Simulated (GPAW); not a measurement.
# GaN: optical spectrum from first principles

Aim: the dielectric function of GaN, and the optical constants that follow from it.

Calculated with GPAW 26.7.0; DFT, RPBE, plane-wave PAW (GPAW data sets), scalar-relativistic, RPA, optical limit.

## (1) Starting point

Symmetry: F-43m, No. 216, cubic system. The conventional cell has a = 4.507 Å, b = 4.507 Å, c = 4.507 Å, α = 90.00°, β = 90.00°, γ = 90.00°. Ga has 4 N at 1.95 Å nearest. Nearest to N lie 4 Ga at 1.95 Å. Farther neighbours and most contacts between anions are not listed.

Coordinates:

```
Ga N
1.0
     0.00000    2.25350    2.25350
     2.25350    0.00000    2.25350
     2.25350    2.25350    0.00000
Ga N
1 1
Direct
  0.00000 0.00000 0.00000
  0.25000 0.25000 0.25000
```

## (2) Ground state

The self-consistent density comes first; it also tells whether there is a gap, which decides the occupations and the need for a Drude term.

This step: DFT, RPBE, plane-wave PAW (GPAW data sets), scalar-relativistic, ground state (GPAW 26.7.0).

Input file gs.py:

```python
from ase import Atoms
from ase.dft.bandgap import bandgap
from gpaw import GPAW, PW, FermiDirac

atoms = Atoms(['Ga', 'N'],
              cell=[[0.000000000000, 2.253500607500, 2.253500607500],
                    [2.253500607500, 0.000000000000, 2.253500607500],
                    [2.253500607500, 2.253500607500, 0.000000000000]],
              scaled_positions=[[0.000000000000, 0.000000000000, 0.000000000000],
                                [0.250000000000, 0.250000000000, 0.250000000000]],
              pbc=[True, True, True])
atoms.calc = GPAW(mode=PW(400), xc='RPBE', kpts={'size': (9, 9, 9), 'gamma': True},
                  occupations=FermiDirac(0.05), maxiter=150, txt='gs.txt')
print('energy (eV)', atoms.get_potential_energy())
print('Fermi level (eV)', atoms.calc.get_fermi_level())
print('valence electrons', atoms.calc.get_number_of_electrons())
print('gap (eV)', bandgap(atoms.calc, output=None)[0])
print('direct gap (eV)', bandgap(atoms.calc, direct=True, output=None)[0])
atoms.calc.write('gs.gpw')
```

Started as:

```console
$ OMP_NUM_THREADS=1 python gs.py
```

Numbers of over 12 decimals in the logs are rounded to 6 here.

Log:

```text
__  _  _
 | _ |_)|_||  |
 |__||  | ||/\| - 26.7.0

Versions:
  Python: 3.12.14
  ASE:    3.29.0
  Numpy:  2.5.5
  Scipy:  1.18.1
  Libxc:  7.0.0

Input parameters:
  mode=PW(ecut=400.0),
  kpts=MonkhorstPack(size=(9, 9, 9), gamma=True),
  maxiter=150,
  occupations=Occupations(name='fermi-dirac', width=0.05, fixmagmom=False),
  xc=XC(name='RPBE')

Diagonalizing LCAO Hamiltonian
Converting LCAO to pw mode

           N
       Ga

Atoms  # Å, Bohr magnetons
|   | symbol |        x |        y |        z |    initial magnetic moments |
| 0 |     Ga | 0.000000 | 0.000000 | 0.000000 | ( 0.0000,  0.0000,  0.0000) |
| 1 |      N | 1.126750 | 1.126750 | 1.126750 | ( 0.0000,  0.0000,  0.0000) |

Unit cell  # Å
| periodic |        x |        y |        z |  lengths |    angles |
|      yes | 0.000000 | 2.253501 | 2.253501 | 3.186931 | 60.000000 |
|      yes | 2.253501 | 0.000000 | 2.253501 | 3.186931 | 60.000000 |
|      yes | 2.253501 | 2.253501 | 0.000000 | 3.186931 | 60.000000 |

Number of symmetries: 24
Symmetry operations  # r_c * U_cc + t_c -> r_c
|    | kind |            matrix            |
|  0 |  E   |  1, 0, 0,  0, 1, 0,  0, 0, 1 |
|  1 |  σ   |  1, 0, 0,  0, 0, 1,  0, 1, 0 |
|  2 |  σ   |  1, 0,-1,  0, 1,-1,  0, 0,-1 |
|  3 |  C3  |  1, 0,-1,  0, 0,-1,  0, 1,-1 |
|  4 |  C3  |  1,-1, 0,  0,-1, 1,  0,-1, 0 |
|  5 |  σ   |  1,-1, 0,  0,-1, 0,  0,-1, 1 |
|  6 |  σ   |  0, 1, 0,  1, 0, 0,  0, 0, 1 |
|  7 |  C3  |  0, 1, 0,  0, 0, 1,  1, 0, 0 |
|  8 |  C2  |  0, 1,-1,  1, 0,-1,  0, 0,-1 |
|  9 |  S4  |  0, 1,-1,  0, 0,-1,  1, 0,-1 |
| 10 |  C3  |  0, 0, 1,  1, 0, 0,  0, 1, 0 |
| 11 |  σ   |  0, 0, 1,  0, 1, 0,  1, 0, 0 |
| 12 |  S4  |  0, 0,-1,  1, 0,-1,  0, 1,-1 |
| 13 |  C3  |  0, 0,-1,  0, 1,-1,  1, 0,-1 |
| 14 |  S4  |  0,-1, 1,  1,-1, 0,  0,-1, 0 |
| 15 |  C2  |  0,-1, 1,  0,-1, 0,  1,-1, 0 |
| 16 |  C3  |  0,-1, 0,  1,-1, 0,  0,-1, 1 |
| 17 |  S4  |  0,-1, 0,  0,-1, 1,  1,-1, 0 |
| 18 |  S4  | -1, 1, 0, -1, 0, 1, -1, 0, 0 |
| 19 |  C3  | -1, 1, 0, -1, 0, 0, -1, 0, 1 |
| 20 |  C3  | -1, 0, 1, -1, 1, 0, -1, 0, 0 |
| 21 |  S4  | -1, 0, 1, -1, 0, 0, -1, 1, 0 |
| 22 |  σ   | -1, 0, 0, -1, 1, 0, -1, 0, 1 |
| 23 |  C2  | -1, 0, 0, -1, 0, 1, -1, 1, 0 |

BZ-sampling:
  Number of BZ points: 729
  Number of IBZ points: 35

  Monkhorst-Pack size: [9, 9, 9]
  Monkhorst-Pack shift: [0, 0, 0]

K-points  # in reciprocal-cell coordinates
|     |                                coordinates |     weight |
|   0 | (  0.00000000,   0.00000000,   0.00000000) | 0.00137174 |
|   1 | (  0.11111111,   0.11111111,   0.00000000) | 0.00823045 |
|   2 | (  0.11111111,   0.11111111,   0.11111111) | 0.01097394 |
|   3 | (  0.22222222,   0.11111111,   0.11111111) | 0.01646091 |
|   4 | (  0.22222222,   0.22222222,   0.00000000) | 0.00823045 |
|   5 | (  0.22222222,   0.22222222,   0.11111111) | 0.03292181 |
|   6 | (  0.22222222,   0.22222222,   0.22222222) | 0.01097394 |
|   7 | (  0.33333333,   0.22222222,   0.11111111) | 0.03292181 |
|   8 | (  0.33333333,   0.22222222,   0.22222222) | 0.03292181 |
|   9 | (  0.33333333,   0.33333333,  -0.33333333) | 0.01646091 |
| ... |                                            |            |
|  34 | (  0.44444444,   0.44444444,   0.44444444) | 0.01097394 |

Plane wave coefficients: 432
Cutoff: 400.0 eV

Spin-components: 1 (collinear spins)
Bands:           8
Projectors:      10
Spin-degeneracy: 2
Datatype:        complex128

Parallelization:
  kpt:    1
  domain: 1
  band:   1

Density:
  Valence electrons: 8.0
  Components: 1
  Grid points: [15 15 15]
  Charge: 0.0  # |e|

Potential:
  Grid points: [15 15 15]

species:
  Ga:
    name:    Gallium
    id:
    Z:       31.0
    valence: 3
    core:    28
    charge:  0.0  # [|e|]
    compensation charges:
      type: gauss
      rc: 0.37  # [Å]
      lmax: 2
    cutoffs:
      filter: 2.06  # [Å]
      core: 4.17  # [Å]
    projectors
    | kind |    occ | energy [eV] | rcut [Å] |
    |   4s |  2.000 |      -8.878 |    1.164 |
    |   4p |  1.000 |      -2.543 |    1.164 |
    |    s |        |      18.334 |    1.164 |
    |    p |        |      24.668 |    1.164 |
    |    d |        |       0.000 |    1.164 |

    Using partial waves for Ga as LCAO basis

  N:
    name:    Nitrogen
    id:
    Z:       7.0
    valence: 5
    core:    2
    charge:  0.0  # [|e|]
    compensation charges:
      type: gauss
      rc: 0.18  # [Å]
      lmax: 2
    cutoffs:
      filter: 1.11  # [Å]
      core: 0.96  # [Å]
    projectors
    | kind |    occ | energy [eV] | rcut [Å] |
    |   2s |  2.000 |     -18.658 |    0.603 |
    |   2p |  3.000 |      -7.050 |    0.529 |
    |    s |        |       8.553 |    0.603 |
    |    p |        |      20.161 |    0.529 |
    |    d |        |       0.000 |    0.577 |

    Using partial waves for N as LCAO basis

Reference energy: -54374.263960  # eV

eigensolver:
  PPCG
  Converge bands: occupied
  niter=2

density mixing:
  MSR1-Mixer
  Pratt-step length: 0.05
  Maximum mixing coefficient: 0.75
  Old densities: 10
  SVD Regularization: 0.005
  Good broyden scale: 1.0
  Trust region scale: 1.0
  Backstep threshold: 4.0
  History deletion threshold: 6.0
  Fourier metric: weight=20.0, sigma=0.015

occupation numbers:
  Fermi-Dirac:
    width: 0.0500  # eV

poisson solver:
  ecut: 3200.0  # eV

xc functional:
  name: RPBE with 2 nearest neighbor stencil

convergence criteria:
- Maximum [total energy] change in last 3 cyles: 0.0005 eV / valence electron
- Maximum integral of absolute [dens]ity change: 0.0001 electrons / valence electron
- Maximum integral of absolute [eigenst]ate change: 4e-08 eV^2 / valence electron
maximum number of iterations: 150

SCF iterations
|iter     |      energy | eigst |  dens |
|iter:   1||  -10.681453 | -0.30 |       |
|iter:   2||  -10.350362 | -1.98 | -0.61 |
|iter:   3||   -9.401447 | -0.62 | -0.66 |
|iter:   4||   -9.403702 | -3.04 | -1.30 |
|iter:   5||   -9.405829 | -3.47 | -1.60 |
|iter:   6||   -9.405877c| -5.04 | -2.78 |
|iter:   7||   -9.405904c| -5.88 | -3.12 |
|iter:   8||   -9.405903c| -7.78c| -4.30c|

Converged in 8 steps
SCF loop duration: 1.764 s (0.221 s/step)
Energy contributions relative to reference atoms: (reference = -54374.263960)

Energy contributions:
  Kinetic:          26.910798
  Coulomb:         -21.244135
  Zero:             -0.002260
  External:          0.000000
  Xc:              -15.070307
  Entropy:          -0.000000
  Spinorbit:         0.000000
  ----------------------------
  Free energy:      -9.405903
  Extrapolated:     -9.405903

dipole moment: (-12.577568, -12.577568, -12.577568)  # |e|*Ang

Fermi level: 7.479
Eigenvalues  # (at kpt = [0.000, 0.000, 0.000])
| band index |      eig [eV] | occ [0-2] |
|          0 |        -9.593 |     2.000 |
|          1 |         6.688 |     2.000 |
|          2 |         6.690 |     2.000 |
|          3 |         6.690 |     2.000 |
|          4 |         8.192 |     0.000 |
|          5 |        17.033 |     0.000 |
|          6 |        17.033 |     0.000 |
|          7 |        17.033 |     0.000 |

Gap: 1.502 eV
Transition (v -> c):
  (s=0, k=0, n=3, [0.00, 0.00, 0.00]) -> (s=0, k=0, n=4, [0.00, 0.00, 0.00])
No difference between direct/indirect transitions

--- standard output ---
energy (eV) -9.405903
Fermi level (eV) 7.479323
valence electrons 8.0
gap (eV) 1.502041
direct gap (eV) 1.502041
```

It took 3.1 s on 1 thread of Intel Xeon Platinum 8375C at 2.90GHz (Ice Lake), shared host; peak memory 0.12 GiB.

This step gave:

```
energy                 : -9.406 eV
Fermi energy           : 7.479 eV
gap on the k-mesh      : 1.502 eV
direct gap on the mesh : 1.502 eV
electrons              : 8
```

There is a gap, 1.50 eV on this mesh (points off the mesh can give less), so no carriers' term is needed.

## (3) Bands for the response

At the fixed density, many empty bands are solved on the mesh of the response, since the spectrum sums over them.

This step: DFT, RPBE, plane-wave PAW (GPAW data sets), scalar-relativistic, bands at fixed density (GPAW 26.7.0).

Input file nscf.py:

```python
from ase.dft.bandgap import bandgap
from gpaw import GPAW, FermiDirac

calc = GPAW('gs.gpw').fixed_density(kpts={'size': (16, 16, 16), 'gamma': True}, nbands=24, convergence={'bands': 18},
                                    occupations=FermiDirac(0.001), txt='nscf.txt')
print('gap (eV)', bandgap(calc, output=None)[0])
print('direct gap (eV)', bandgap(calc, direct=True, output=None)[0])
print('top band over the Fermi level (eV)', min(calc.get_eigenvalues(kpt=k)[17] for k in range(len(calc.get_ibz_k_points()))) - calc.get_fermi_level())
calc.write('full.gpw', mode='all')
```

Started as:

```console
$ OMP_NUM_THREADS=1 python nscf.py
```

Log:

```text
Diagonalizing LCAO Hamiltonian
Converting LCAO to pw mode
convergence criteria:
- Maximum integral of absolute [eigenst]ate change: 4e-08 eV^2 / valence electron
maximum number of iterations: 150

SCF iterations
|iter     |      energy | eigst |  dens |
|iter:   1||             | +3.00 |       |
|iter:   2||             | +1.01 |       |
|iter:   3||             | -1.71 |       |
|iter:   4||             | -3.69 |       |
|iter:   5||             | -6.06 |       |
|iter:   6||             | -7.25 |       |
|iter:   7||             | -8.21c|       |
SCF steps: 7
  __  _  _
 | _ |_)|_||  |
 |__||  | ||/\| - 26.7.0

Versions:
  Python: 3.12.14
  ASE:    3.29.0
  Numpy:  2.5.5
  Scipy:  1.18.1
  Libxc:  7.0.0

Input parameters:
  mode=PW(ecut=400.0),
  convergence={'bands': 18},
  gpts=array([15, 15, 15]),
  kpts=MonkhorstPack(size=(16, 16, 16), gamma=True),
  maxiter=150,
  nbands=24,
  occupations=Occupations(name='fermi-dirac', width=0.001, fixmagmom=False),
  parallel={},
  xc=XC(name='RPBE')

--- standard output ---
gap (eV) 1.502041
direct gap (eV) 1.502041
top band over the Fermi level (eV) 28.146219
```

Elapsed: 13 s, on 1 thread; peak memory 0.16 GiB.

## (4) Dielectric function, RPA

Local fields let the induced charge screen the field inside the cell, which as a rule lowers ε, most along directions where the density is uneven.

This step: DFT, RPBE, plane-wave PAW (GPAW data sets), scalar-relativistic, RPA, optical limit (GPAW 26.7.0).

Input file df.py:

```python
from gpaw.response.df import DielectricFunction

df = DielectricFunction('full.gpw', frequencies={'type': 'nonlinear', 'domega0': 0.03, 'omega2': 8},
                        ecut=50,
                        eta=0.1,
                        nbands=18,
                        txt='df.txt')
for direction in ['x']:
    df.get_dielectric_function(xc='RPA', direction=direction, filename=f'df_{direction}.csv')
```

Started as:

```console
$ OMP_NUM_THREADS=1 python df.py
```

Log:

```text
Using integrator: PointIntegrator
NonLinearFrequencyDescriptor(from 0.000 to 49.462 eV, 464 points)
Nonperiodic BCs:  [False False False]
Using integrator: PointIntegrator
NonLinearFrequencyDescriptor(from 0.000 to 49.462 eV, 464 points)
Nonperiodic BCs:  [False False False]

Calculating chi0 body with:
    Ground state adapter containing:
    Number of spins: 1
    Number of kpoints: 4096
    Number of irreducible kpoints: 145
    Number of completely occupied states: 4
    Number of partially occupied states: 4

    Linear response parametrization:
    q_c: [0.0, 0.0, 0.0]
    Number of frequency points: 464
    Planewave cutoff: 50.0
    Number of bands: 18
    Number of planewaves: 15
    Broadening (eta): 0.1

Integrating chi0 body.

Symmetries of q_c:
    Direct symmetries (Uq -> q): 24
    Indirect symmetries (TUq -> q): 24
In total 48 allowed symmetries.

145 groups of equivalent kpoints. 96.4599609375% reduction.

Integral kind: spectral function

Calculating chi0 optical extensions with:
    Ground state adapter containing:
    Number of spins: 1
    Number of kpoints: 4096
    Number of irreducible kpoints: 145
    Number of completely occupied states: 4
    Number of partially occupied states: 4

    Linear response parametrization:
    Number of frequency points: 464
    Planewave cutoff: 50.0
    Number of bands: 18
    Number of planewaves: 15
    Broadening (eta): 0.1
Integrating chi0 head and wings.

Symmetries of q_c:
    Direct symmetries (Uq -> q): 24
    Indirect symmetries (TUq -> q): 24
In total 48 allowed symmetries.

145 groups of equivalent kpoints. 96.4599609375% reduction.

Integral kind: spectral function wings
```

Elapsed: 3.4 s, on 1 thread; peak memory 0.2 GiB.

This step gave:

* electronic dielectric constant ε∞, mean over x, y and z (by symmetry where fewer were run): 6.091
* main peak of Im epsilon, first axis: 7.326 eV

The Im ε, E ∥ x has structure finer than the step of the table below, so its rows give means over 0.25 eV, whole bins alone (the curve runs from 0 to 15.0 eV). Peaks (eV: height): 3.018: 2.91, 3.807: 3.00, 5.867: 6.49, 6.494: 8.34, 7.323: 8.46, 9.218: 5.87, 11.787: 5.80.

Values under the direct gap are tails of Lorentzian lines. Table of Im ε, E ∥ x by photon energy; means over each step:

photon energy (eV), Im ε, E ∥ x and a bar:
```
     0.25       0.01 
     0.50       0.03 
     0.75       0.05 
     1.00       0.09 
     1.25       0.22 #
     1.50       0.72 ###
     1.75       0.51 ##
     2.00       1.64 ######
     2.25       1.48 #####
     2.50       1.40 #####
     2.75       1.69 ######
     3.00       2.60 ##########
     3.25       1.66 ######
     3.50       1.58 ######
     3.75       2.69 ##########
     4.00       2.56 #########
     4.25       2.23 ########
     4.50       2.89 ###########
     4.75       2.87 ###########
     5.00       3.64 #############
     5.25       4.00 ###############
     5.50       4.30 ################
     5.75       6.18 #######################
     6.00       5.76 #####################
     6.25       6.24 #######################
     6.50       8.07 ##############################
     6.75       7.21 ###########################
     7.00       7.29 ###########################
     7.25       8.10 ##############################
     7.50       7.74 #############################
     7.75       5.75 #####################
     8.00       5.04 ###################
     8.25       3.91 ##############
     8.50       3.12 ############
     8.75       3.14 ############
     9.00       4.47 #################
     9.25       5.66 #####################
     9.50       5.47 ####################
     9.75       5.29 ####################
    10.00       5.14 ###################
    10.25       4.23 ################
    10.50       4.17 ###############
    10.75       4.16 ###############
    11.00       4.02 ###############
    11.25       4.10 ###############
    11.50       4.90 ##################
    11.75       5.65 #####################
    12.00       5.41 ####################
    12.25       4.23 ################
    12.50       4.25 ################
    12.75       4.03 ###############
    13.00       3.06 ###########
    13.25       2.32 #########
    13.50       2.43 #########
    13.75       2.49 #########
    14.00       1.99 #######
    14.25       1.74 ######
    14.50       1.52 ######
    14.75       1.47 #####
```

Re ε, E ∥ x against photon energy:

| photon energy (eV) | Re ε, E ∥ x |
| --- | --- |
| 0.0 | 6.09 |
| 0.5 | 6.16 |
| 1.0 | 6.41 |
| 1.5 | 6.70 |
| 2.0 | 7.43 |
| 2.5 | 6.82 |
| 3.0 | 6.24 |
| 3.5 | 6.64 |
| 4.0 | 6.30 |
| 4.5 | 6.53 |
| 5.0 | 7.55 |
| 5.5 | 7.58 |
| 6.0 | 5.85 |
| 6.5 | 5.14 |
| 7.0 | 3.39 |
| 7.5 | 0.395 |
| 8.0 | 0.235 |
| 8.5 | 0.923 |
| 9.0 | 3.38 |
| 9.5 | 1.28 |
| 10.0 | 0.183 |
| 10.5 | 0.615 |
| 11.0 | 0.497 |
| 11.5 | 0.808 |
| 12.0 | -1.24 |
| 12.5 | -1.31 |
| 13.0 | -2.71 |
| 13.5 | -1.53 |
| 14.0 | -1.81 |
| 14.5 | -1.53 |

Table of refractive index n and extinction k by photon energy:

| photon energy (eV) | n | k |
| --- | --- | --- |
| 0.0 | 2.47 | 0 |
| 0.5 | 2.48 | 0.00567 |
| 1.0 | 2.53 | 0.0167 |
| 1.5 | 2.59 | 0.174 |
| 2.0 | 2.75 | 0.344 |
| 2.5 | 2.63 | 0.265 |
| 3.0 | 2.56 | 0.568 |
| 3.5 | 2.59 | 0.261 |
| 4.0 | 2.56 | 0.518 |
| 4.5 | 2.62 | 0.571 |
| 5.0 | 2.83 | 0.659 |
| 5.5 | 2.84 | 0.707 |
| 6.0 | 2.63 | 1.03 |
| 6.5 | 2.73 | 1.53 |
| 7.0 | 2.38 | 1.51 |
| 7.5 | 2.05 | 1.95 |
| 8.0 | 1.61 | 1.54 |
| 8.5 | 1.45 | 1.08 |
| 9.0 | 2.11 | 1.04 |
| 9.5 | 1.87 | 1.49 |
| 10.0 | 1.63 | 1.58 |
| 10.5 | 1.56 | 1.35 |
| 11.0 | 1.51 | 1.34 |
| 11.5 | 1.70 | 1.45 |
| 12.0 | 1.48 | 1.86 |
| 12.5 | 1.28 | 1.72 |
| 13.0 | 0.803 | 1.83 |
| 13.5 | 0.814 | 1.48 |
| 14.0 | 0.655 | 1.50 |
| 14.5 | 0.562 | 1.36 |

The reflectivity at normal incidence, E ∥ x has structure finer than the step of the table below, so its rows give means over 0.5 eV, whole bins alone (the curve runs from 0 to 15.0 eV). Peaks (eV: height): 1.99: 22.6, 7.55: 37.8, 10.17: 30.9, 12.18: 41.1, 13.00: 51.4, 14.59: 47.8.

Reflectivity at normal incidence, E ∥ x against photon energy; means over each step:

| photon energy (eV) | reflectivity at normal incidence, E ∥ x (%) |
| --- | --- |
| 0.5 | 18.1 |
| 1.0 | 18.9 |
| 1.5 | 19.8 |
| 2.0 | 20.8 |
| 2.5 | 20.0 |
| 3.0 | 20.2 |
| 3.5 | 20.6 |
| 4.0 | 20.6 |
| 4.5 | 22.0 |
| 5.0 | 23.9 |
| 5.5 | 26.2 |
| 6.0 | 27.5 |
| 6.5 | 31.2 |
| 7.0 | 31.0 |
| 7.5 | 35.8 |
| 8.0 | 30.7 |
| 8.5 | 19.4 |
| 9.0 | 21.9 |
| 9.5 | 28.0 |
| 10.0 | 30.0 |
| 10.5 | 26.1 |
| 11.0 | 25.0 |
| 11.5 | 27.3 |
| 12.0 | 37.8 |
| 12.5 | 38.5 |
| 13.0 | 47.6 |
| 13.5 | 40.9 |
| 14.0 | 46.3 |
| 14.5 | 45.9 |

The Im ε, E ∥ x has structure finer than the step of the table below, so its rows give means over 0.5 eV, whole bins alone (the curve runs from 0 to 15.0 eV). Peaks (eV: height): without local fields 2.98: 2.79, 6.49: 8.87, 7.32: 9.12, 9.15: 7.99, 11.71: 6.51; with local fields 3.02: 2.91, 3.81: 3.00, 5.87: 6.49, 6.49: 8.34, 7.32: 8.46, 9.22: 5.87, 11.79: 5.80.

Values under the direct gap are tails of Lorentzian lines. Im ε, E ∥ x against photon energy; means over each step:

| photon energy (eV) | without local fields | with local fields |
| --- | --- | --- |
| 0.5 | 0.0286 | 0.0290 |
| 1.0 | 0.0939 | 0.0957 |
| 1.5 | 0.536 | 0.549 |
| 2.0 | 1.30 | 1.34 |
| 2.5 | 1.38 | 1.43 |
| 3.0 | 2.10 | 2.18 |
| 3.5 | 1.78 | 1.85 |
| 4.0 | 2.41 | 2.52 |
| 4.5 | 2.61 | 2.72 |
| 5.0 | 3.41 | 3.54 |
| 5.5 | 4.54 | 4.66 |
| 6.0 | 5.95 | 5.95 |
| 6.5 | 7.95 | 7.52 |
| 7.0 | 7.91 | 7.38 |
| 7.5 | 8.05 | 7.46 |
| 8.0 | 5.48 | 4.98 |
| 8.5 | 3.74 | 3.18 |
| 9.0 | 6.17 | 4.49 |
| 9.5 | 7.17 | 5.44 |
| 10.0 | 6.29 | 5.03 |
| 10.5 | 5.21 | 4.14 |
| 11.0 | 5.08 | 4.01 |
| 11.5 | 6.13 | 4.91 |
| 12.0 | 4.98 | 5.25 |
| 12.5 | 3.64 | 4.15 |
| 13.0 | 2.45 | 3.11 |
| 13.5 | 2.12 | 2.43 |
| 14.0 | 1.65 | 2.04 |
| 14.5 | 1.28 | 1.54 |

At chosen wavelengths:

| wavelength (nm) | n | k | R (%) | 1/α |
| --- | --- | --- | --- | --- |
| 1550 | 2.51 | 0.011 | 18.4 | 11 µm |
| 633 | 2.77 | 0.256 | 22.4 | 196 nm |
| 405 | 2.43 | 0.548 | 19.5 | 59 nm |
| 365 | 2.49 | 0.332 | 19.0 | 88 nm |
| 308 | 2.55 | 0.527 | 20.8 | 47 nm |
| 248 | 2.83 | 0.657 | 25.0 | 30 nm |
| 193 | 2.83 | 1.397 | 31.9 | 11 nm |

Below the direct gap, k and the depth come from the tails of the Lorentzian lines, not from transitions.

Rows near the edge hang on the gap, which this functional as a rule makes too small, and phonon-assisted absorption is left out.

## (5) Results

```yaml
electronic_dielectric_constant_eps_infinity_mean_over_x_y_and_z_by_symmetry_where_fewer_were_run_rpa: 6.09
main_peak_of_im_epsilon_first_axis: 7.33 eV
```

**Reading.** At this level (RPBE, RPA) GaN has ε∞ = 6.09 and n = 2.51 at 1550 nm, and Im ε peaks at 7.3 eV. On the mesh the gap is 1.50 eV and the least direct gap 1.50 eV. Local fields change the static value along x from 6.30 to 6.09 (-3 %). Distinct maxima of Im ε, read by a parabola through the highest points, lie at 5.84 eV (6.5), 6.52 eV (8.4), 7.33 eV (8.5) and 9.21 eV (5.9). Excitons and phonon-assisted transitions are missing; RPBE gaps are as a rule too small, which pulls the onset down and ε∞ up. The sum runs over mesh points, so small or evenly spaced maxima can still be ripples of the mesh. Besides steps told in other documents, this task had 1 run with a known fault of program or setting; those not told in a step above aren't shown.

[Machine, clock and banner lines and Python warnings are left out of the logs.]

[Logs are printed without paths, hosts, clocks, repeated set-up lines and the standing remarks that a program may print on its own settings, such as how far it seeks lower states.]

[Hosts, paths, dates, database ids (printed as entryN), source tags and the programs' standing remarks are cut or masked in the printed files.]
